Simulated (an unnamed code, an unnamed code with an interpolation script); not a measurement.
# G0W0 band structure of KSnSb (P6_3mc), part 3 of 3

Wanted: quasiparticle gap and band widths of KSnSb (P6_3mc) over the whole zone.

unnamed code; LDA, Wannier functions and G0W0, plane waves, PAW. Known limits of the many-body steps: not at the basis limit; no spin-orbit coupling; coarse k mesh.

So far. Step 4 (G0W0 at every point of the mesh: 6×6×2 mesh, 724 empty …): The gap on the mesh goes from 0.36 eV to 0.54 eV, a correction of +0.19 eV. Between the two edge states, bare exchange in place of the xc potential would open the gap by 2.54 eV, and correlation takes back 2.36 eV. The start differs from the 0.27 eV found before because this mesh misses an edge. Step 6 (LDA+SOC bands, for comparison): The gap stands −0.10 eV against LDA.

## (6) LDA+SOC bands, for comparison (continued)

Level of this step: DFT, LDA with spin-orbit coupling, plane waves, PAW; PAW set soft_1 (unnamed code).

The electronic bands at the labelled points (eV, zero at the top of the highest nominally filled band):

```
    point  band 73  band 74  band 75  band 76  band 77  band 78  band 79  band 80
        Γ    -0.44    -0.44    -0.15    -0.15     0.17     0.17     0.74     0.74
  halfway    -1.28    -1.26    -0.68    -0.62     0.43     0.46     1.09     1.09
        M    -1.67    -1.67    -1.65    -1.65     0.57     0.57     0.83     0.83
  halfway    -1.78    -1.75    -1.68    -1.64     1.18     1.19     1.22     1.29
        K    -1.97    -1.97    -1.79    -1.79     0.94     0.98     0.98     1.01
  halfway    -1.28    -1.20    -0.78    -0.71     1.08     1.13     1.68     1.70
        Γ    -0.44    -0.44    -0.15    -0.15     0.17     0.17     0.74     0.74
  halfway    -0.50    -0.50    -0.45    -0.45     0.43     0.43     0.71     0.71
        A    -0.48    -0.48    -0.48    -0.48     0.62     0.62     0.62     0.62
  halfway    -0.95    -0.95    -0.91    -0.91     0.68     0.68     0.70     0.70
        L    -1.67    -1.67    -1.67    -1.67     0.74     0.74     0.74     0.74
  halfway    -1.78    -1.78    -1.67    -1.67     1.20     1.20     1.27     1.27
        H    -1.96    -1.96    -1.81    -1.81     0.89     0.89     0.90     0.90
  halfway    -0.99    -0.99    -0.91    -0.91     1.22     1.22     1.36     1.36
        A    -0.48    -0.48    -0.48    -0.48     0.62     0.62     0.62     0.62
jump to L    -1.67    -1.67    -1.67    -1.67     0.74     0.74     0.74     0.74
  halfway    -1.67    -1.67    -1.65    -1.65     0.63     0.63     0.82     0.82
        M    -1.67    -1.67    -1.65    -1.65     0.57     0.57     0.83     0.83
jump to H    -1.96    -1.96    -1.81    -1.81     0.89     0.89     0.90     0.90
  halfway    -1.97    -1.97    -1.80    -1.80     0.91     0.94     0.94     0.95
        K    -1.97    -1.97    -1.79    -1.79     0.94     0.98     0.98     1.01
```

## (7) HSE06 bands, for comparison

This step: DFT, HSE06, plane waves, PAW; PAW set soft_1.

input.yaml reads:

```yaml
crystal:
  lattice:
    - [4.35, 0.0, 0.0]
    - [-2.175, 3.7672105065, 0.0]
    - [0.0, 0.0, 13.141]
  atoms:
    - { symbol: K, position: [0.3333333333, 0.6666666667, 0.7018] }
    - { symbol: K, position: [0.6666666667, 0.3333333333, 0.2018] }
    - { symbol: Sn, position: [0.0, 0.0, 0.0] }
    - { symbol: Sn, position: [0.0, 0.0, 0.5] }
    - { symbol: Sb, position: [0.3333333333, 0.6666666667, 0.3923] }
    - { symbol: Sb, position: [0.6666666667, 0.3333333333, 0.8923] }
kpoints:
  mp_grid: { grid: [6, 6, 2] }
  band_path:
    path:
      - [[0.0, 0.0, 0.0], [0.5, 0.0, 0.0], [0.33333333, 0.33333333, 0.0], [0.0, 0.0, 0.0], [0.0, 0.0, 0.5], [0.5, 0.0, 0.5], [0.33333333, 0.33333333, 0.5], [0.0, 0.0, 0.5]]
      - [[0.5, 0.0, 0.5], [0.5, 0.0, 0.0]]
      - [[0.33333333, 0.33333333, 0.5], [0.33333333, 0.33333333, 0.0]]
    npoints: 10
hamiltonian:
  xc: hse06
  pseudopotentials: { kind: paw, paw: { folder: soft_1 } }
scf:
  occupations: { method: fixed }
  n_extra_bands: 6
output:
  eigenvalues: true
  write_density: true
  write_potential: true
  elf: true
  volumetric_format: npy
```

Launch:

```
dft run input.yaml --threads 2 --pin off --max-ram 92160MiB --backend cuda --events-out ev --progress --plain --runs-dir out --devices 1 --max-vram 13GiB
```

Numbers of over 12 decimals in the logs are rounded to 6 here.

Output:

```text
[...]
GPUs: using 1 of 1 available (devices: 1).
[...]
davidson cushion auto → on  (no smearing: the cushion is to keep the highest requested band from converging to the state above it; pin scf.eigensolver.cushion to override)
[...]
GPU FFT provider: cuFFT
GPU libraries: cuBLAS 13.8.2, cuFFT 12.4.0, cuSOLVER 12.3.4
Crystal: 6 atoms, lattice volume = 215.346 Å³
Basis set: ecut = 420 eV, 4225 PW (Γ)
Bands: 44, of which v1, the nominal top of the filled ones, is band 38 counted from 1 (37 counted from 0)
Symmetry: 12 space group operations
[...]
k-points: 14 of 72
[...]
GPU buffer pool allocated for 81000 grid points (all kernels)
[...]
SCF iter   1: F=—  HF=-28096.654229 eV  |F-HF|=—  |Δ(HF+E_count)|=         —  Δρ=2.85e-2  dr2=4.53e0  ethr=1.00e-1  ⟨swp⟩=6.3  Hψ=1787  notcnv=0
[...]
SCF iter   7: F=-28095.302816 eV  HF=-28095.302815 eV  |F-HF|=6.16e-7  |Δ(HF+E_count)|=   3.57e-5  Δρ=7.69e-5  dr2=1.09e-5  ethr=2.67e-7  ⟨swp⟩=3.9  Hψ=1550  notcnv=0
SCF 1 stopped early in 7 iterations: F = -28095.302816 eV  dr2 = 1.09e-5
[...]
GPU FFT provider: cuFFT
GPU libraries: cuBLAS 13.8.2, cuFFT 12.4.0, cuSOLVER 12.3.4
[...]
GPU buffer pool allocated for 81000 grid points (all kernels)
[...]
GPU FFT provider: cuFFT
GPU libraries: cuBLAS 13.8.2, cuFFT 12.4.0, cuSOLVER 12.3.4
GPU buffer pool allocated for 81000 grid points (all kernels)
[...]
Frozen-core exchange: fock
SCF iter   1: F=—  HF=-28114.051743 eV  |F-HF|=—  |Δ(HF+E_count)|=         —  Δρ=3.18e-5  dr2=4.39e-6  ethr=4.72e-7  ⟨swp⟩=3.1  Hψ=1472  notcnv=0
[...]
SCF iter   4: F=-28114.051744 eV  HF=-28114.051744 eV  |F-HF|=5.90e-9  |Δ(HF+E_count)|=   2.15e-8  Δρ=1.96e-6  dr2=1.07e-8  ethr=1.01e-11  ⟨swp⟩=3.1  Hψ=3019  notcnv=0
SCF 3 converged in 4 iterations: F = -28114.051744 eV  dr2 = 1.07e-8
hybrid outer 2: dexx = +1.394e-6 eV, tail = 5.22e-8 eV, Δε = 1.43e-3 eV (about 5.56e-5 eV left of the loop's levels)
the search or the solves at the SCF's close seem to have found levels that the self-consistency loop had missed (the run counts 2). By its estimate they hold under 1e-12 electrons; where the run keeps them, the occupations were computed again with them
[...]
hybrid SCF converged: 2 outer / 10 inner (+7 warm-up), last move |dexx| = 1.39e-6 eV, tail = 5.22e-8 eV
Stability not checked: this state was not tested for a lower state beside it, because the functional holds exact exchange (a hybrid, or Hartree-Fock), whose exchange loop this test does not read (fock_operator; see scf.lower_state_search)
Free energy (F): -28114.051744 eV
Frozen-core exchange: fock
[...]
Internal energy: -28114.051744 eV  (E = F + TS)
E sigma→0 (E₀):  -28114.051744 eV
Fermi energy:    6.534166 eV
[...]
--- Band table (eV; the first three rows and the last of 14) ---
  k-point 0: bands = [... 34 lower, 5.8520, 5.9186, 5.9186, 6.5342, 7.4208, 8.0706, 9.4055, 9.4055, ... 2 higher]
  k-point 1: bands = [... 34 lower, 5.8846, 5.8846, 5.8846, 5.8846, 7.9218, 7.9218, 9.5315, 9.5315, ... 2 higher]
  k-point 2: bands = [... 34 lower, 5.0688, 5.3631, 5.4079, 6.3174, 8.1477, 8.5188, 9.2919, 9.8495, ... 2 higher]
  k-point 13: bands = [... 34 lower, 4.0973, 4.0973, 4.6293, 4.6293, 8.0557, 8.0557, 9.7214, 9.7214, ... 2 higher]
```

It took 5.5 min on 1 × NVIDIA H100 80GB HBM3 (shared by 6 runs) with 2 threads of AMD EPYC 7R13 (Zen 3), shared host; peak memory 1.7 GiB.

This step gave:

```yaml
filled_bands: 38
gap: 0.8420 eV
valence_top_at: k = (0.050, 0.000, 0.000)
conduction_bottom_at: k = (0.350, 0.000, 0.000)
least_direct_gap: 0.8866 eV
```

The gap stands +0.57 eV against LDA, and the conduction bottom moves to (0.350, 0.000, 0.000).

## (8) Outcome

| Property | Result |
| --- | --- |
| LDA gap | 0.27 eV |
| G0W0 gap over the zone | 0.46 eV, indirect |
| least direct G0W0 gap, in the model | 0.54 eV |
| with the spin-orbit change | 0.36 eV |
| GW settings | 6×6×2 mesh, 724 empty bands, screening to 130 eV, PAW set soft_1 files |
| known limits | not at the basis limit; no spin-orbit coupling; coarse k mesh |

What this shows: The Wannier model follows the LDA bands to 1 meV r.m.s. near the gap. The G0W0 gap over the zone is 0.46 eV, indirect, from k = (0.018, 0.036, 0.000) to Γ; on the mesh alone it is 0.54 eV, and a rigid shift of the LDA bands would give 0.46 eV. The valence width in the model goes from 3.61 eV to 3.80 eV. At the band edge the lightest electron mass is 0.075 m_e at the start and 0.071 m_e in G0W0; the G0W0 masses rest on corrections from the 6×6×2 mesh alone and are rough. LDA+SOC gives a gap of 0.17 eV on the same path, a spin-orbit change of −0.10 eV that would bring the G0W0 gap to 0.36 eV. HSE06 gives a gap of 0.84 eV on the same path. Bands and cutoff are finite, so the gap is not at the basis limit. The miss can reach some tenths of an eV and take either sign; the mesh is an error of its own. Above the frozen window of the model the interpolated levels need not meet the computed ones, even at points of the mesh. The 6×6×2 mesh is coarse for this cell (its supercell is 26 Å along the shortest edge). The RPA ε∞ on it, from the LDA start, is 18.10 and 27.50; such meshes misread the long-range screening, most where the gap is narrow.

[Paths, hosts, dates, memory and timing lines, banners, echoed tables and standing remarks are left out of the program output.]

[Logs are printed without paths, hosts, clocks, repeated set-up lines and the standing remarks that a program may print on its own settings, such as how far it seeks lower states.]

[Runs of the session that timed out or met a known fault of the program may be left out.]

[Hosts, paths, dates, database ids (printed as entryN), source tags and the programs' standing remarks are cut or masked in the printed files.]
